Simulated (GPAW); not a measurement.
# Cost against accuracy in the optics of WS2 (Tungstenite)

Aim: to see which settings the spectrum of WS2 (Tungstenite) depends on, and what each costs. The cell comes from an older database entry, whose edges can differ from later determinations, mostly by under a per cent.

Main program and level: GPAW 26.7.0; DFT, PBE, plane-wave PAW (GPAW data sets), scalar-relativistic, RPA, optical limit.

The database entry behind the starting cell differs from later determinations by our own check (an axis about 1.4 % long against later determinations), so it need not match the best structure at ambient conditions.

## (1) The structure

The structure is hexagonal, space group P6_3/mmc (No. 194). Conventional cell: a = 3.180 Å, b = 3.180 Å, c = 12.500 Å, α = 90.00°, β = 90.00°, γ = 120.00°. Nearest to W lie 6 S at 2.41 Å. Nearest to S lie 3 W at 2.41 Å. Farther neighbours and most contacts between anions are not listed.

Coordinates:

```
W S
1.0
     3.18000    0.00000    0.00000
    -1.59000    2.75396    0.00000
     0.00000    0.00000   12.50000
W S
2 4
Direct
  0.66667 0.33333 0.75000
  0.33333 0.66667 0.25000
  0.66667 0.33333 0.37500
  0.33333 0.66667 0.87500
  0.66667 0.33333 0.12500
  0.33333 0.66667 0.62500
```

## (2) Ground state

First the ground state: is it a metal or has it a gap?

This step: DFT, PBE, plane-wave PAW (GPAW data sets), scalar-relativistic, ground state (GPAW 26.7.0).

File gs.py:

```python
from ase import Atoms
from ase.dft.bandgap import bandgap
from gpaw import GPAW, PW, FermiDirac

atoms = Atoms(['W', 'W', 'S', 'S', 'S', 'S'],
              cell=[[3.179999999980, 0.000000000000, 0.000000000000],
                    [-1.589999999990, 2.753960784017, 0.000000000000],
                    [0.000000000000, 0.000000000000, 12.500000000000]],
              scaled_positions=[[0.666666666667, 0.333333333333, 0.750000000000],
                                [0.333333333333, 0.666666666667, 0.250000000000],
                                [0.666666666667, 0.333333333333, 0.375000000000],
                                [0.333333333333, 0.666666666667, 0.875000000000],
                                [0.666666666667, 0.333333333333, 0.125000000000],
                                [0.333333333333, 0.666666666667, 0.625000000000]],
              pbc=[True, True, True])
atoms.calc = GPAW(mode=PW(450), xc='PBE', kpts={'size': (9, 9, 2), 'gamma': True},
                  occupations=FermiDirac(0.05), maxiter=150, txt='gs.txt')
print('energy (eV)', atoms.get_potential_energy())
print('Fermi level (eV)', atoms.calc.get_fermi_level())
print('valence electrons', atoms.calc.get_number_of_electrons())
print('gap (eV)', bandgap(atoms.calc, output=None)[0])
print('direct gap (eV)', bandgap(atoms.calc, direct=True, output=None)[0])
atoms.calc.write('gs.gpw')
```

Launch:

```
OMP_NUM_THREADS=1 python gs.py
```

Numbers of over 12 decimals in the logs are rounded to 6 here.

Output:

```text
__  _  _
 | _ |_)|_||  |
 |__||  | ||/\| - 26.7.0

Versions:
  Python: 3.12.14
  ASE:    3.29.0
  Numpy:  2.5.5
  Scipy:  1.18.1
  Libxc:  7.0.0

Input parameters:
  mode=PW(ecut=450.000000),
  kpts=MonkhorstPack(size=(9, 9, 2), gamma=True),
  maxiter=150,
  occupations=Occupations(name='fermi-dirac', width=0.05, fixmagmom=False),
  xc=XC(name='PBE')

Diagonalizing LCAO Hamiltonian
Converting LCAO to pw mode

        S
[...]
|         33 |        10.940 |     0.000 |
|        ... |               |           |
|         35 |        13.283 |     0.000 |

Gap: 1.141 eV
Transition (v -> c):
  (s=0, k=0, n=25, [0.00, 0.00, 0.00]) -> (s=0, k=8, n=26, [0.33, -0.11, 0.00])
Direct/indirect transitions are different
Direct gap: 1.737 eV
Transition at: (s=0, k=12, n=25, [0.33, 0.33, 0.00])

--- standard output ---
energy (eV) -44.421263
Fermi level (eV) 8.945645
valence electrons 52.0
gap (eV) 1.141440
direct gap (eV) 1.736556
[key lines of the parts left out:]
Converged in 11 steps
Free energy:     -44.421264
dipole moment: (0.000004, 0.000006, 0.000029)  # |e|*Ang
```

Elapsed: 62 s, on 1 thread of Arm Neoverse N1, shared host; peak memory 0.2 GiB.

Numbers from this step:

| Property | Result |
| --- | --- |
| energy | -44.42 eV |
| Fermi energy | 8.946 eV |
| gap on the k-mesh | 1.141 eV |
| direct gap on the mesh | 1.737 eV |
| electrons | 52 |

There is a gap, 1.14 eV on this mesh (points off the mesh can give less), so no carriers' term is needed.

## (3) Bands for the response

At the fixed density, many empty bands are solved on the mesh of the response, since the spectrum sums over them.

This step: DFT, PBE, plane-wave PAW (GPAW data sets), scalar-relativistic, bands at fixed density (GPAW 26.7.0).

File nscf.py:

```python
from ase.dft.bandgap import bandgap
from gpaw import GPAW, FermiDirac

calc = GPAW('gs.gpw').fixed_density(kpts={'size': (12, 12, 6), 'gamma': True}, nbands=69, convergence={'bands': 63},
                                    occupations=FermiDirac(0.001), txt='nscf.txt')
print('gap (eV)', bandgap(calc, output=None)[0])
print('direct gap (eV)', bandgap(calc, direct=True, output=None)[0])
print('top band over the Fermi level (eV)', min(calc.get_eigenvalues(kpt=k)[62] for k in range(len(calc.get_ibz_k_points()))) - calc.get_fermi_level())
calc.write('full.gpw', mode='all')
```

Launch:

```
OMP_NUM_THREADS=1 python nscf.py
```

Output:

```text
Diagonalizing LCAO Hamiltonian
Converting LCAO to pw mode
convergence criteria:
- Maximum integral of absolute [eigenst]ate change: 4e-08 eV^2 / valence electron
maximum number of iterations: 150

SCF iterations
|iter     |      energy | eigst |  dens |
|iter:   1||             | +2.93 |       |
|iter:   2||             | +1.77 |       |
|iter:   3||             | +0.75 |       |
[...]
|iter:  18||             | -7.06 |       |
|iter:  19||             | -7.26 |       |
|iter:  20||             | -7.50c|       |
SCF steps: 20
  __  _  _
 | _ |_)|_||  |
 |__||  | ||/\| - 26.7.0

Versions:
  Python: 3.12.14
  ASE:    3.29.0
  Numpy:  2.5.5
  Scipy:  1.18.1
  Libxc:  7.0.0

Input parameters:
  mode=PW(ecut=450.000000),
  convergence={'bands': 63},
  gpts=array([16, 16, 63]),
  kpts=MonkhorstPack(size=(12, 12, 6), gamma=True),
  maxiter=150,
  nbands=69,
  occupations=Occupations(name='fermi-dirac', width=0.001, fixmagmom=False),
  parallel={},
  xc=XC(name='PBE')

--- standard output ---
gap (eV) 1.045007
direct gap (eV) 1.736556
top band over the Fermi level (eV) 17.646766
```

It took 13 min on 1 thread; peak memory 0.5 GiB.

Numbers from this step:

| Property | Result |
| --- | --- |
| gap on the k-mesh | 1.045 eV |

## (4) Dielectric function, RPA

Local fields let the induced charge screen the field inside the cell, which as a rule lowers ε, most along directions where the density is uneven.

This step: DFT, PBE, plane-wave PAW (GPAW data sets), scalar-relativistic, RPA, optical limit (GPAW 26.7.0).

File df.py:

```python
from gpaw.response.df import DielectricFunction

df = DielectricFunction('full.gpw', frequencies={'type': 'nonlinear', 'domega0': 0.03, 'omega2': 8},
                        ecut=30,
                        eta=0.1,
                        nbands=63,
                        txt='df.txt')
for direction in ['x', 'z']:
    df.get_dielectric_function(xc='RPA', direction=direction, filename=f'df_{direction}.csv')
```

Launch:

```
OMP_NUM_THREADS=1 python df.py
```

Output:

```text
Using integrator: PointIntegrator
NonLinearFrequencyDescriptor(from 0.000 to 97.120 eV, 538 points)
Nonperiodic BCs:  [False False False]
Using integrator: PointIntegrator
NonLinearFrequencyDescriptor(from 0.000 to 97.120 eV, 538 points)
Nonperiodic BCs:  [False False False]

Calculating chi0 body with:
    Ground state adapter containing:
    Number of spins: 1
    Number of kpoints: 864
    Number of irreducible kpoints: 100
    Number of completely occupied states: 26
    Number of partially occupied states: 26

    Linear response parametrization:
    q_c: [0.0, 0.0, 0.0]
[...]
Calculating chi0 optical extensions with:
    Ground state adapter containing:
    Number of spins: 1
    Number of kpoints: 864
    Number of irreducible kpoints: 100
    Number of completely occupied states: 26
    Number of partially occupied states: 26

    Linear response parametrization:
    Number of frequency points: 538
    Planewave cutoff: 30.0
    Number of bands: 63
    Number of planewaves: 53
    Broadening (eta): 0.1
Integrating chi0 head and wings.

Symmetries of q_c:
    Direct symmetries (Uq -> q): 12
    Indirect symmetries (TUq -> q): 0
In total 12 allowed symmetries.

100 groups of equivalent kpoints. 88.425926% reduction.

Integral kind: spectral function wings
```

Wall time 1.7 min (1 thread); peak memory 0.32 GiB.

Numbers from this step:

* electronic dielectric constant ε∞, mean over x, y and z (by symmetry where fewer were run): 10.01
* main peak of Im epsilon, first axis: 2.993 eV

The Im ε has structure finer than the step of the table below, so its rows give means over 0.5 eV, whole bins alone (the curve runs from 0 to 17.6 eV). Peaks (eV: height): E ∥ x 2.98: 16.6, 4.65: 14.0; E ∥ z 3.26: 3.58, 10.03: 6.34, 11.56: 7.96, 14.59: 2.99.

Values under the direct gap are tails of Lorentzian lines. Table of Im ε by photon energy; means over each step:

```csv
photon energy (eV),E ∥ x,E ∥ z
0.5,0.102,0.0152
1.0,0.268,0.0350
1.5,1.21,0.0705
2.0,3.39,0.182
2.5,11.5,1.47
3.0,15.7,3.09
3.5,14.9,2.71
4.0,12.1,2.20
4.5,12.6,1.99
5.0,11.4,1.99
5.5,8.68,1.89
6.0,8.77,2.13
6.5,7.54,2.28
7.0,6.30,2.50
7.5,5.57,2.73
8.0,4.03,3.14
8.5,4.00,3.59
9.0,3.50,4.40
9.5,3.78,5.17
10.0,3.24,6.01
10.5,2.98,4.93
11.0,3.27,5.53
11.5,3.26,7.17
12.0,2.85,6.47
12.5,2.31,4.09
13.0,2.13,3.01
13.5,2.02,2.34
14.0,1.68,1.93
14.5,1.78,2.70
15.0,1.41,2.61
15.5,1.32,2.83
16.0,1.21,2.50
16.5,1.03,2.04
17.0,0.816,1.57
```

## (5) ALDA kernel

ALDA on top of RPA lets exchange and correlation respond too.

This step: DFT, PBE, plane-wave PAW (GPAW data sets), scalar-relativistic, linear-response TDDFT with the ALDA kernel, optical limit (GPAW 26.7.0).

Changes to df.py since step 4:

```diff
@@ -7,3 +7,3 @@
                         txt='df.txt')
-for direction in ['x', 'z']:
-    df.get_dielectric_function(xc='RPA', direction=direction, filename=f'df_{direction}.csv')
+for direction in ['x']:
+    df.get_dielectric_function(xc='ALDA', direction=direction, filename=f'df_{direction}.csv')
```

Launch:

```
OMP_NUM_THREADS=1 python df.py
```

Output:

```text
Using integrator: PointIntegrator
NonLinearFrequencyDescriptor(from 0.000 to 97.120 eV, 538 points)
Nonperiodic BCs:  [False False False]
Using integrator: PointIntegrator
NonLinearFrequencyDescriptor(from 0.000 to 97.120 eV, 538 points)
Nonperiodic BCs:  [False False False]

Calculating chi0 body with:
    Ground state adapter containing:
    Number of spins: 1
    Number of kpoints: 864
    Number of irreducible kpoints: 100
    Number of completely occupied states: 26
    Number of partially occupied states: 26

    Linear response parametrization:
    q_c: [0.0, 0.0, 0.0]
[...]
Calculating chi0 optical extensions with:
    Ground state adapter containing:
    Number of spins: 1
    Number of kpoints: 864
    Number of irreducible kpoints: 100
    Number of completely occupied states: 26
    Number of partially occupied states: 26

    Linear response parametrization:
    Number of frequency points: 538
    Planewave cutoff: 30.0
    Number of bands: 63
    Number of planewaves: 53
    Broadening (eta): 0.1
Integrating chi0 head and wings.

Symmetries of q_c:
    Direct symmetries (Uq -> q): 12
    Indirect symmetries (TUq -> q): 0
In total 12 allowed symmetries.

100 groups of equivalent kpoints. 88.425926% reduction.

Integral kind: spectral function wings
```

It took 1.8 min on 1 thread; peak memory 0.66 GiB.

Read-outs, printed or worked out from the files:

```
electronic dielectric constant ε∞ along x : 12.89
main peak of Im epsilon, first axis       : 2.970 eV
```

The Im ε has structure finer than the step of the table below, so its rows give means over 0.5 eV, whole bins alone (the curve runs from 0 to 17.6 eV). Peaks (eV: height): base run 2.98: 16.6, 4.65: 14.0; ALDA kernel 2.98: 17.8, 4.65: 14.2.

The runs together. Table of Im ε by photon energy; means over each step:

```csv
photon energy (eV),base run,ALDA kernel
0.5,0.102,0.109
1.0,0.268,0.287
1.5,1.21,1.30
2.0,3.39,3.69
2.5,11.5,12.9
3.0,15.7,16.8
3.5,14.9,14.9
4.0,12.1,12.0
4.5,12.6,12.7
5.0,11.4,11.5
5.5,8.68,8.77
6.0,8.77,8.88
6.5,7.54,7.55
7.0,6.30,6.28
7.5,5.57,5.53
8.0,4.03,4.05
8.5,4.00,4.02
9.0,3.50,3.53
9.5,3.78,3.83
10.0,3.24,3.37
10.5,2.98,3.20
11.0,3.27,3.58
11.5,3.26,3.50
12.0,2.85,3.03
12.5,2.31,2.47
13.0,2.13,2.28
13.5,2.02,2.16
14.0,1.68,1.85
14.5,1.78,1.90
15.0,1.41,1.48
15.5,1.32,1.40
16.0,1.21,1.31
16.5,1.03,1.14
17.0,0.816,0.940
```

ε∞ along x goes from 12.5 to 12.9 and the main peak goes from 2.99 to 2.97 eV, at about the same cost with the bands' step included (this step alone took 1.8 min, against 1.7 min). The two runs hold different numbers of directions, so their times don't compare closely.

## (6) Tetrahedron sum

Another way to do the sum over the zone.

This step: DFT, PBE, plane-wave PAW (GPAW data sets), scalar-relativistic, RPA, optical limit (GPAW 26.7.0).

Changes to df.py since step 5:

```diff
@@ -6,4 +6,5 @@
                         nbands=63,
+                        integrationmode='tetrahedron integration',
                         txt='df.txt')
 for direction in ['x']:
-    df.get_dielectric_function(xc='ALDA', direction=direction, filename=f'df_{direction}.csv')
+    df.get_dielectric_function(xc='RPA', direction=direction, filename=f'df_{direction}.csv')
```

Launch:

```
OMP_NUM_THREADS=1 python df.py
```

Output:

```text
Using integrator: TetrahedronIntegrator
NonLinearFrequencyDescriptor(from 0.000 to 97.120 eV, 538 points)
Nonperiodic BCs:  [False False False]
Using integrator: TetrahedronIntegrator
NonLinearFrequencyDescriptor(from 0.000 to 97.120 eV, 538 points)
Nonperiodic BCs:  [False False False]

Calculating chi0 body with:
    Ground state adapter containing:
    Number of spins: 1
    Number of kpoints: 864
    Number of irreducible kpoints: 100
    Number of completely occupied states: 26
    Number of partially occupied states: 26

    Linear response parametrization:
[...]
100 groups of equivalent kpoints. 88.425926% reduction.

Calculating chi0 optical extensions with:
    Ground state adapter containing:
    Number of spins: 1
    Number of kpoints: 864
    Number of irreducible kpoints: 100
    Number of completely occupied states: 26
    Number of partially occupied states: 26

    Linear response parametrization:
    Number of frequency points: 538
    Planewave cutoff: 30.0
    Number of bands: 63
    Number of planewaves: 53
    Broadening (eta): 0.1
Integrating chi0 head and wings.

Symmetries of q_c:
    Direct symmetries (Uq -> q): 12
    Indirect symmetries (TUq -> q): 0
In total 12 allowed symmetries.

100 groups of equivalent kpoints. 88.425926% reduction.
```

The job ended after 2 min (1 thread; peak memory 0.32 GiB).

Read-outs, printed or worked out from the files:

- electronic dielectric constant ε∞ along x: 13.20
- main peak of Im epsilon, first axis: 3.050 eV

The tetrahedron sum gives smoother curves; where it departs from the point sum, at least one of the two isn't converged on this mesh.

The Im ε has structure finer than the step of the table below, so its rows give means over 0.5 eV, whole bins alone (the curve runs from 0 to 17.6 eV). Peaks (eV: height): base run 2.98: 16.6, 4.65: 14.0; tetrahedron sum 3.06: 21.4, 4.84: 14.1.

The runs together. Im ε against photon energy; means over each step:

```csv
photon energy (eV),base run,tetrahedron sum
0.5,0.102,0.109
1.0,0.268,0.275
1.5,1.21,0.757
2.0,3.39,4.59
2.5,11.5,13.5
3.0,15.7,21.0
3.5,14.9,14.5
4.0,12.1,9.36
4.5,12.6,12.4
5.0,11.4,13.3
5.5,8.68,10.5
6.0,8.77,9.05
6.5,7.54,7.22
7.0,6.30,5.46
7.5,5.57,4.36
8.0,4.03,3.50
8.5,4.00,3.83
9.0,3.50,3.49
9.5,3.78,3.59
10.0,3.24,3.40
10.5,2.98,2.95
11.0,3.27,2.85
11.5,3.26,3.06
12.0,2.85,2.88
12.5,2.31,2.49
13.0,2.13,2.27
13.5,2.02,1.95
14.0,1.68,1.81
14.5,1.78,1.88
15.0,1.41,1.62
15.5,1.32,1.44
16.0,1.21,1.28
16.5,1.03,1.07
17.0,0.816,0.844
```

ε∞ along x goes from 12.5 to 13.2 and the main peak goes from 2.99 to 3.05 eV, at about the same cost with the bands' step included (this step alone took 2 min, against 1.7 min). The two runs hold different numbers of directions, so their times don't compare closely.

## (7) Bootstrap kernel with scissors of 1 eV

The bootstrap kernel takes its long-range strength from the dielectric function itself, with no typed parameter.

This step: DFT, PBE, plane-wave PAW (GPAW data sets), scalar-relativistic, linear-response TDDFT with the bootstrap kernel, optical limit (GPAW 26.7.0).

File df.py:

```python
from gpaw.response.df import DielectricFunction

df = DielectricFunction('full.gpw', frequencies={'type': 'nonlinear', 'domega0': 0.03, 'omega2': 8},
                        ecut=30,
                        eta=0.1,
                        nbands=63,
                        eshift=1,
                        txt='df.txt')
for direction in ['x']:
    df.get_dielectric_function(xc='Bootstrap', direction=direction, filename=f'df_{direction}.csv')
```

Launch:

```
OMP_NUM_THREADS=1 python df.py
```

Output:

```text
Using integrator: PointIntegrator
NonLinearFrequencyDescriptor(from 0.000 to 97.120 eV, 538 points)
Nonperiodic BCs:  [False False False]
Using integrator: PointIntegrator
NonLinearFrequencyDescriptor(from 0.000 to 97.120 eV, 538 points)
Nonperiodic BCs:  [False False False]

Calculating chi0 body with:
    Ground state adapter containing:
    Number of spins: 1
    Number of kpoints: 864
    Number of irreducible kpoints: 100
    Number of completely occupied states: 26
    Number of partially occupied states: 26

    Linear response parametrization:
    q_c: [0.0, 0.0, 0.0]
[...]
Calculating chi0 optical extensions with:
    Ground state adapter containing:
    Number of spins: 1
    Number of kpoints: 864
    Number of irreducible kpoints: 100
    Number of completely occupied states: 26
    Number of partially occupied states: 26

    Linear response parametrization:
    Number of frequency points: 538
    Planewave cutoff: 30.0
    Number of bands: 63
    Number of planewaves: 53
    Broadening (eta): 0.1
Integrating chi0 head and wings.

Symmetries of q_c:
    Direct symmetries (Uq -> q): 12
    Indirect symmetries (TUq -> q): 0
In total 12 allowed symmetries.

100 groups of equivalent kpoints. 88.425926% reduction.

Integral kind: spectral function wings
```

Wall time 97 s (1 thread); peak memory 0.32 GiB.

This step gave:

```
electronic dielectric constant ε∞ along x : 11.07
main peak of Im epsilon, first axis       : 3.937 eV
```

The Im ε has structure finer than the step of the table below, so its rows give means over 0.5 eV, whole bins alone (the curve runs from 0 to 17.6 eV). Peaks (eV: height): base run 2.98: 16.6, 4.65: 14.0; bootstrap kernel with scissors of 1 eV 3.94: 20.3.

The runs together. Im ε against photon energy; means over each step:

```csv
photon energy (eV),base run,bootstrap kernel with scissors of 1 eV
0.5,0.102,0.0489
1.0,0.268,0.109
1.5,1.21,0.201
2.0,3.39,0.395
2.5,11.5,1.67
3.0,15.7,4.71
3.5,14.9,15.9
4.0,12.1,19.1
4.5,12.6,16.1
5.0,11.4,12.7
5.5,8.68,12.9
6.0,8.77,11.1
6.5,7.54,8.40
7.0,6.30,8.50
7.5,5.57,7.15
8.0,4.03,5.98
8.5,4.00,5.25
9.0,3.50,3.84
9.5,3.78,3.85
10.0,3.24,3.39
10.5,2.98,3.64
11.0,3.27,3.13
11.5,3.26,2.90
12.0,2.85,3.19
12.5,2.31,3.14
13.0,2.13,2.74
13.5,2.02,2.23
14.0,1.68,2.07
14.5,1.78,1.95
15.0,1.41,1.64
15.5,1.32,1.73
16.0,1.21,1.37
16.5,1.03,1.29
17.0,0.816,1.17
```

ε∞ along x goes from 12.5 to 11.1 and the main peak goes from 2.99 to 3.94 eV, at about the same cost with the bands' step included (this step alone took 97 s, against 1.7 min). Kernel and scissors change together here, so their effects are mixed. The two runs hold different numbers of directions, so their times don't compare closely.

[end of part 1 of 2]

[Machine, clock and banner lines and Python warnings are left out of the logs.]

[Logs are printed without paths, hosts, clocks, repeated set-up lines and the standing remarks that a program may print on its own settings, such as how far it seeks lower states.]

[Hosts, paths, dates, database ids (printed as entryN), source tags and the programs' standing remarks are cut or masked in the printed files.]
